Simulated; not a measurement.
# Optical spectrum of KTaO3, level by level

Settings are changed, step by step, from a base run on KTaO3.

Program: an electronic-structure code. Level of theory: DFT, PBE, plane-wave PAW, default files, scalar-relativistic, independent-particle optical response without local fields. Results are calculated unless marked as measured.

### Step 1. The structure

It takes space group Pm-3m (No. 221, cubic). Conventional cell: a = 3.988 Å, b = 3.988 Å, c = 3.988 Å, α = 90.00°, β = 90.00°, γ = 90.00°. Nearest to Ta lie 6 O at 1.99 Å. Nearest to K lie 12 O at 2.82 Å. Nearest to O lie 2 Ta at 1.99 Å and 4 K at 2.82 Å. Farther neighbours and most contacts between anions are not listed.

### Step 2. Spectrum

With the density converged, the vertical transitions are summed over the zone.

input.yaml reads:

```yaml
crystal:
  lattice:
    - [3.9883, 0.0, 0.0]
    - [0.0, 3.9883, 0.0]
    - [0.0, 0.0, 3.9883]
  atoms:
    - { symbol: Ta, position: [0.0, 0.0, 0.0] }
    - { symbol: K, position: [0.5, 0.5, 0.5] }
    - { symbol: O, position: [0.0, 0.0, 0.5] }
    - { symbol: O, position: [0.0, 0.5, 0.0] }
    - { symbol: O, position: [0.5, 0.0, 0.0] }
kpoints:
  mp_grid: { grid: [6, 6, 6] }
scf:
  occupations: { method: fixed }
hamiltonian:
  xc: pbe
  pseudopotentials: { kind: paw }
output:
  optics:
    e_range: [0, 22]
    de: 0.05
    sigma: 0.1
    nscf_kmesh: { grid: [8, 8, 8] }
    bands: { spectra_wanted_up_to: 22 }
```

Command:

```bash
> dft run input.yaml --threads 4 --pin off --max-ram 8192MiB --backend cpu --events-out ev --progress --plain --runs-dir out
```

Numbers of over 12 decimals in the logs are rounded to 6 here.

The program printed:

```text
[...]
Crystal: 5 atoms, lattice volume = 63.440 Å³
Basis set: ecut = 420 eV, 1237 PW (Γ)
Bands: 25, of which v1, the nominal top of the filled ones, is band 20 counted from 1 (19 counted from 0)
[...]
Space group: Pm-3m (ITA 221), of the structure as read, at distance tolerance 4.0e-5 Å
k-points: 20 of 216
[...]
preconditioner: auto → Resta (q_TF=auto, 2.526 Å⁻¹)  ε∞=4.7  [insulator: Δε(μ)=2.213 eV  Ē_g=13.247 eV  n_scr=18 (ndim 8)  ℏωp=25.5 eV  f_vac=0.012  ε∞_Penn≈4.7]
[...]
SCF 1 converged in 8 iterations: F = -13178.201155 eV  dr2 = 4.49e-13
[...]
SCF converged after 8 iterations
Free energy (F): -13178.201155 eV
[...]
Fermi energy:    8.789519 eV
[...]
(head of the table of spectra)
# eps_inf(xx yy zz) = 5.460555 5.460555 5.460555
# eps_inf_bands = all
# eps_inf_summed_bands(xx yy zz) = 5.407962 5.407962 5.407962
# eps_inf_completed(xx yy zz) = 5.460555 5.460555 5.460555
# k_sum = mesh_cells
# eps2_relative_error = 0.0011
# eps_inf_relative_error = 0.0039
# f_sum_n_eff(xx yy zz) = 28.955170 28.955170 28.955170 of n_electrons = 40.000000
# f_sum_n_eff_momentum_only(xx yy zz) = 26.524075 26.524075 26.524075
# n_bands = 58
# n_bands_set_by = photon_energy
# valid_up_to_ev = 32.592013
# evaluated_top_ev = 104.550000
# all_electron_strengths = true
# band_completion = completed
# lanczos_steps = 6
# wanted_up_to_ev = 22.000000
# change_inside_cells = 0.0005 (estimated)
```

Run time: 8.6 s. Hardware: 4 threads of Intel Xeon Platinum 8488C (Sapphire Rapids), shared host; peak memory 0.96 GiB.

This step gave:

```
electronic dielectric constant ε∞, mean over x, y and z (by symmetry where fewer were run)                                                          : 5.461
absorption onset, first axis (α over 10⁴ cm⁻¹, or the direct gap if that lies higher)                                                               : 2.832 eV
main peak of Im epsilon, first axis                                                                                                                 : 6.103 eV
centre of weight of the strongest loss peak in the window                                                                                           : 6.725 eV
photocurrent from vertical transitions in a film 500 nm thick on a perfect mirror (two passes), AM1.5G, no front reflection, all carriers collected : 2.774 mA/cm²
least direct gap on the mesh                                                                                                                        : 2.832 eV
bands summed                                                                                                                                        : 58
spectra valid up to                                                                                                                                 : 32.59 eV
program's estimate of the k-sum error in Im epsilon                                                                                                 : 0.11 %
electrons in the f-sum                                                                                                                              : 28.96
```

Im ε, any direction against photon energy; read off at these points:

photon energy (eV), Im ε, any direction and a bar:
```
     2.50       0.00 
     3.00       1.19 #####
     3.50       4.66 ####################
     4.00       4.86 #####################
     4.50       5.06 #####################
     5.00       5.47 #######################
     5.50       5.48 #######################
     6.00       6.57 ############################
     6.10       7.09 ##############################
     6.50       1.93 ########
     7.00       0.25 #
     7.50       0.79 ###
     8.00       2.32 ##########
     8.50       2.61 ###########
     9.00       3.71 ################
     9.35       5.90 #########################
     9.50       5.50 #######################
    10.00       5.13 ######################
    10.50       3.51 ###############
    11.00       2.59 ###########
    11.50       2.18 #########
    12.00       2.16 #########
    12.50       2.04 #########
    13.00       2.19 #########
    13.30       2.57 ###########
    13.50       2.21 #########
    14.00       1.82 ########
    14.50       1.24 #####
    15.00       1.13 #####
    15.50       1.30 ######
    16.00       1.13 #####
    16.50       1.59 #######
    17.00       1.32 ######
    17.50       1.35 ######
    18.00       1.16 #####
    18.50       1.16 #####
    19.00       1.13 #####
    19.50       1.59 #######
    20.00       2.17 #########
    20.50       2.83 ############
    20.90       3.19 #############
    21.00       2.92 ############
    21.50       2.85 ############
    21.70       4.18 ##################
    22.00       4.30 ##################
```

The most distinct maxima of the Im ε, any direction lie at 6.10, 9.35 and 20.90 eV, the highest at 6.1 eV. 

### Step 3. Sum at the mesh points, 8×8×8

Without k·p interpolation the sum runs over the mesh points alone, as most programs do it; it is cheaper and noisier.

Edit input.yaml of step 2 so:

```diff
@@ -24,2 +24,3 @@
     nscf_kmesh: { grid: [8, 8, 8] }
+    kdotp_interpolation: "off"
     bands: { spectra_wanted_up_to: 22 }
```

The program printed:

```text
[...]
Crystal: 5 atoms, lattice volume = 63.440 Å³
Basis set: ecut = 420 eV, 1237 PW (Γ)
Bands: 25, of which v1, the nominal top of the filled ones, is band 20 counted from 1 (19 counted from 0)
[...]
k-points: 20 of 216
[...]
SCF 1 converged in 8 iterations: F = -13178.201155 eV  dr2 = 4.49e-13
[...]
SCF converged after 8 iterations
Free energy (F): -13178.201155 eV
[...]
Fermi energy:    8.789519 eV
[...]
(head of the table of spectra)
# eps_inf(xx yy zz) = 5.466498 5.466498 5.466498
# eps_inf_bands = all
# eps_inf_summed_bands(xx yy zz) = 5.413906 5.413906 5.413906
# eps_inf_completed(xx yy zz) = 5.466498 5.466498 5.466498
# k_sum = mesh_points (output.optics.kdotp_interpolation: off)
# eps_inf_relative_error = 0.0073
# f_sum_n_eff(xx yy zz) = 28.949345 28.949345 28.949345 of n_electrons = 40.000000
# f_sum_n_eff_momentum_only(xx yy zz) = 26.519406 26.519406 26.519406
# n_bands = 58
# n_bands_set_by = photon_energy
# valid_up_to_ev = 32.592013
# evaluated_top_ev = 104.250000
# all_electron_strengths = true
# band_completion = completed
# lanczos_steps = 6
# wanted_up_to_ev = 22.000000
```

The job ended after 3.9 s (4 threads; peak memory 0.49 GiB; 13 s of CPU time).

This step gave:

* electronic dielectric constant ε∞, mean over x, y and z (by symmetry where fewer were run): 5.466
* centre of weight of the strongest loss peak in the window: 6.694 eV
* electrons in the f-sum: 28.95

The sum runs over mesh points 0.20 Å⁻¹ apart with no interpolation, so peaks are partly noise of the mesh and static values carry its error.

The Im ε has structure finer than the step of the table below, so its rows give means over 0.5 eV, whole bins alone (the curve runs from 0 to 22 eV). Peaks (eV: height): base run 6.10: 7.09, 9.35: 5.90, 20.90: 3.19; sum at the mesh points, 8×8×8 3.90: 11.8, 5.10: 12.4, 5.95: 9.22, 8.25: 4.96, 8.95: 6.46, 9.25: 5.46, 10.45: 8.07.

The runs together. Table of Im ε by photon energy; means over each step:

```csv
photon energy (eV),base run,"sum at the mesh points, 8×8×8"
2.0,0,0
2.5,0.00279,0.0249
3.0,1.42,2.25
3.5,4.54,1.63
4.0,4.87,8.98
4.5,5.11,1.63
5.0,5.46,8.35
5.5,5.51,3.17
6.0,6.35,7.27
6.5,2.28,2.23
7.0,0.294,0.329
7.5,0.961,1.38
8.0,2.33,2.14
8.5,2.63,2.23
9.0,3.86,4.48
9.5,5.52,4.55
10.0,4.96,3.99
10.5,3.52,5.91
11.0,2.58,2.34
11.5,2.16,1.80
12.0,2.22,1.89
12.5,2.11,1.99
13.0,2.24,2.21
13.5,2.27,2.32
14.0,1.81,2.01
14.5,1.23,1.17
15.0,1.18,1.31
15.5,1.24,1.20
16.0,1.12,0.968
16.5,1.44,1.42
17.0,1.32,1.50
17.5,1.31,1.12
18.0,1.17,1.29
18.5,1.11,0.991
19.0,1.15,1.35
19.5,1.57,1.56
20.0,2.18,2.07
20.5,2.87,2.78
21.0,2.71,2.83
21.5,3.02,2.97
```

ε∞ hardly moves (5.461 to 5.466), the least direct gap stays at 2.83 eV and the centre of weight of the strongest loss peak goes from 6.72 to 6.69 eV, in 46 % of the base run's time.

### Step 4. Norm-conserving files

Norm-conserving potentials need a higher cutoff and treat the core region otherwise than PAW, so they check the potentials.

This step: DFT, PBE, plane waves, norm-conserving files, scalar-relativistic, independent-particle optical response without local fields.

Edit input.yaml of step 3 so:

```diff
@@ -17,3 +17,3 @@
   xc: pbe
-  pseudopotentials: { kind: paw }
+  pseudopotentials: { kind: nc }
 output:
@@ -24,3 +24,2 @@
     nscf_kmesh: { grid: [8, 8, 8] }
-    kdotp_interpolation: "off"
     bands: { spectra_wanted_up_to: 22 }
```

The program printed:

```text
[...]
Crystal: 5 atoms, lattice volume = 63.440 Å³
Basis set: ecut = 1240 eV, 6355 PW (Γ)
Bands: 25, of which v1, the nominal top of the filled ones, is band 20 counted from 1 (19 counted from 0)
[...]
k-points: 20 of 216
[...]
SCF 1 converged in 8 iterations: F = -3939.251206 eV  dr2 = 4.62e-8
[...]
SCF converged after 8 iterations
Free energy (F): -3939.251206 eV
[...]
Fermi energy:    8.773482 eV
[...]
(head of the table of spectra)
# eps_inf(xx yy zz) = 5.442038 5.442038 5.442038
# eps_inf_bands = all
# eps_inf_summed_bands(xx yy zz) = 5.393710 5.393710 5.393710
# eps_inf_completed(xx yy zz) = 5.442038 5.442038 5.442038
# k_sum = mesh_cells
# eps2_relative_error = 0.0012
# eps_inf_relative_error = 0.0040
# f_sum_n_eff(xx yy zz) = 29.467257 29.467257 29.467257 of n_electrons = 40.000000
# f_sum_n_eff_momentum_only(xx yy zz) = 33.977581 33.977581 33.977581
# n_bands = 59
# n_bands_set_by = photon_energy
# valid_up_to_ev = 32.579746
# evaluated_top_ev = 104.950000
# band_completion = completed
# lanczos_steps = 10
# wanted_up_to_ev = 22.000000
# change_inside_cells = 0.0005 (estimated)
```

Wall time 20 s (4 threads); peak memory 1.4 GiB.

This step gave:

| Item | Value |
| --- | --- |
| electronic dielectric constant ε∞, mean over x, y and z (by symmetry where fewer were run) | 5.442 |
| absorption onset, first axis (α over 10⁴ cm⁻¹, or the direct gap if that lies higher) | 2.852 eV |
| main peak of Im epsilon, first axis | 6.109 eV |
| centre of weight of the strongest loss peak in the window | 6.728 eV |
| photocurrent from vertical transitions in a film 500 nm thick on a perfect mirror (two passes), AM1.5G, no front reflection, all carriers collected | 2.646 mA/cm² |
| least direct gap on the mesh | 2.852 eV |
| bands summed | 59 |
| spectra valid up to | 32.58 eV |
| program's estimate of the k-sum error in Im epsilon | 0.12 % |
| electrons in the f-sum | 29.47 |

The runs together. The Im ε by photon energy; read off at these points:

| photon energy (eV) | base run | norm-conserving files |
| --- | --- | --- |
| 2.50 | 0 | 0 |
| 3.00 | 1.19 | 1.04 |
| 3.50 | 4.66 | 4.65 |
| 4.00 | 4.86 | 4.86 |
| 4.50 | 5.06 | 5.03 |
| 5.00 | 5.47 | 5.44 |
| 5.50 | 5.48 | 5.45 |
| 6.00 | 6.57 | 6.49 |
| 6.10 | 7.09 | 7.04 |
| 6.50 | 1.93 | 1.98 |
| 7.00 | 0.253 | 0.255 |
| 7.50 | 0.795 | 0.768 |
| 8.00 | 2.32 | 2.29 |
| 8.50 | 2.61 | 2.57 |
| 9.00 | 3.71 | 3.66 |
| 9.35 | 5.90 | 5.92 |
| 9.50 | 5.50 | 5.52 |
| 10.00 | 5.13 | 5.14 |
| 10.50 | 3.51 | 3.51 |
| 11.00 | 2.59 | 2.62 |
| 11.50 | 2.18 | 2.18 |
| 12.00 | 2.16 | 2.15 |
| 12.50 | 2.04 | 2.05 |
| 13.00 | 2.19 | 2.20 |
| 13.30 | 2.57 | 2.57 |
| 13.50 | 2.21 | 2.19 |
| 14.00 | 1.82 | 1.81 |
| 14.50 | 1.24 | 1.24 |
| 15.00 | 1.13 | 1.12 |
| 15.50 | 1.30 | 1.30 |
| 16.00 | 1.13 | 1.13 |
| 16.50 | 1.59 | 1.65 |
| 17.00 | 1.32 | 1.31 |
| 17.50 | 1.35 | 1.35 |
| 18.00 | 1.16 | 1.16 |
| 18.50 | 1.16 | 1.16 |
| 19.00 | 1.13 | 1.13 |
| 19.50 | 1.59 | 1.60 |
| 20.00 | 2.17 | 2.20 |
| 20.50 | 2.83 | 2.89 |
| 20.90 | 3.19 | 3.28 |
| 21.00 | 2.92 | 2.98 |
| 21.50 | 2.85 | 2.93 |
| 21.70 | 4.18 | 4.28 |
| 22.00 | 4.30 | 4.42 |

ε∞ goes from 5.46 to 5.44, the least direct gap goes from 2.83 to 2.85 eV, the onset goes from 2.83 to 2.85 eV and the main peak hardly moves (6.103 to 6.109 eV), at 2.3 times the base run's time.

### Step 5. All-electron LAPW

The same functional with all electrons and no frozen core.

This step: DFT, PBE, all-electron LAPW, scalar-relativistic, independent-particle optical response without local fields.

Edit input.yaml of step 4 so:

```diff
@@ -17,3 +17,3 @@
   xc: pbe
-  pseudopotentials: { kind: nc }
+  pseudopotentials: { kind: all_electron, lapw: {} }
 output:
```

The program printed:

```text
[...]
Crystal: 5 atoms, lattice volume = 63.440 Å³
Basis set: ecut = 540.494306254553 eV, 1839 PW (Γ), exchange–correlation at level 2
Bands: 52, of which v1, the nominal top of the filled ones, is band 43 counted from 1 (42 counted from 0)
[...]
k-points: 20 of 216
[...]
SCF 1 converged in 14 iterations: F = -447104.710529 eV  dr2 = 2.18e-13
[...]
SCF converged after 14 iterations
Free energy (F): -447104.710529 eV
[...]
Fermi energy:    10.780218 eV
[...]
(head of the table of spectra)
# eps_inf(xx yy zz) = 5.456562 5.456562 5.456562
# eps_inf_bands = summed_not_served
# eps_inf_summed_bands(xx yy zz) = 5.456562 5.456562 5.456562
# eps_inf_relative_error = 0.0071
# f_sum_n_eff(xx yy zz) = 33.252536 33.252536 33.252536 of n_electrons = 86.000000
# n_bands = 89
# n_bands_set_by = photon_energy
# valid_up_to_ev = 38.489559
# evaluated_top_ev = 437.350000
```

The job ended after 33 s (4 threads; peak memory 1.2 GiB).

This step gave:

```
electronic dielectric constant ε∞, mean over x, y and z (by symmetry where fewer were run) : 5.457
centre of weight of the strongest loss peak in the window                                  : 6.713 eV
least direct gap on the mesh                                                               : 2.833 eV
bands summed                                                                               : 89
spectra valid up to                                                                        : 38.49 eV
electrons in the f-sum                                                                     : 33.25
```

The sum runs over mesh points 0.20 Å⁻¹ apart with no interpolation, so peaks are partly noise of the mesh and static values carry its error.

The Im ε has structure finer than the step of the table below, so its rows give means over 0.5 eV, whole bins alone (the curve runs from 0 to 22 eV). Peaks (eV: height): base run 6.10: 7.09, 9.35: 5.90, 20.90: 3.19; all-electron LAPW 3.90: 11.7, 5.15: 12.5, 6.00: 9.13, 8.25: 4.98, 8.95: 6.58, 9.25: 5.45, 10.45: 8.09.

The runs together. Im ε against photon energy; means over each step:

```
photon energy (eV)  base run  all-electron LAPW
               2.0         0                  0
               2.5   0.00279             0.0240
               3.0      1.42               2.22
               3.5      4.54               1.61
               4.0      4.87               8.97
               4.5      5.11               1.65
               5.0      5.46               8.31
               5.5      5.51               3.16
               6.0      6.35               7.31
               6.5      2.28               2.37
               7.0     0.294              0.345
               7.5     0.961               1.38
               8.0      2.33               2.14
               8.5      2.63               2.26
               9.0      3.86               4.50
               9.5      5.52               4.58
              10.0      4.96               3.99
              10.5      3.52               5.91
              11.0      2.58               2.35
              11.5      2.16               1.81
              12.0      2.22               1.90
              12.5      2.11               2.00
              13.0      2.24               2.22
              13.5      2.27               2.33
              14.0      1.81               2.00
              14.5      1.23               1.18
              15.0      1.18               1.32
              15.5      1.24               1.20
              16.0      1.12              0.968
              16.5      1.44               1.43
              17.0      1.32               1.49
              17.5      1.31               1.13
              18.0      1.17               1.28
              18.5      1.11              0.991
              19.0      1.15               1.35
              19.5      1.57               1.57
              20.0      2.18               2.05
              20.5      2.87               2.79
              21.0      2.71               2.77
              21.5      3.02               2.95
```

ε∞ stays at 5.46, the least direct gap stays at 2.83 eV and the centre of weight of the strongest loss peak hardly moves (6.725 to 6.713 eV), at 3.8 times the base run's time. This run lacks the estimate for the higher bands; the summed bands alone gave 5.41 in the other. Part of this change is the error of a sum at mesh points without interpolation, not the method.

### Step 6. Runs side by side

Times are for 4 threads of Intel Xeon Platinum 8488C (Sapphire Rapids), shared host. The series side by side:

```csv
no.,run,"electronic dielectric constant ε∞, mean over x, y and z (by symmetry where fewer were run)",least direct gap on the mesh (eV),centre of weight of the strongest loss peak in the window (eV),time,memory (GiB)
1,spectrum,5.461,2.832,6.725,8.6 s,0.96
2,"sum at the mesh points, 8×8×8 (k not converged)",5.466,2.832,6.694,3.9 s,0.49
3,norm-conserving files,5.442,2.852,6.728,20 s,1.4
4,all-electron LAPW (k not converged),5.457,2.833,6.713,33 s,1.2
```

### Step 7. Outcome

| Item | Value |
| --- | --- |
| electronic dielectric constant ε∞, mean over x, y and z (by symmetry where fewer were run) (independent particles) | 5.46 |
| absorption onset, first axis (α over 10⁴ cm⁻¹, or the direct gap if that lies higher) | 2.83 eV |
| main peak of Im epsilon, first axis | 6.10 eV |
| centre of weight of the strongest loss peak in the window, first axis | 6.72 eV |
| photocurrent from vertical transitions in a film 500 nm thick on a perfect mirror (two passes), AM1.5G, no front reflection, all carriers collected | 2.77 mA/cm² |

What this shows: ε∞ changes by under 1 % in “all-electron LAPW, against the summed bands alone”, “norm-conserving files” and “sum at the mesh points, 8×8×8”. Absorption passes 10⁴ cm⁻¹ from the direct gap on, 2.83 eV, inside the visible range. Excitons and phonon-assisted transitions are missing, and so are local fields; PBE gaps are as a rule too small, which pulls the onset down and ε∞ up. In the base run ε includes the program's bounded estimate of what the bands above those summed add. Spin-orbit coupling is left out although heavy atoms are present.

[Logs are printed without paths, hosts, clocks, repeated set-up lines and the standing remarks that a program may print on its own settings, such as how far it seeks lower states.]

[Hosts, paths, dates, database ids (printed as entryN), source tags and the programs' standing remarks are cut or masked in the printed files.]
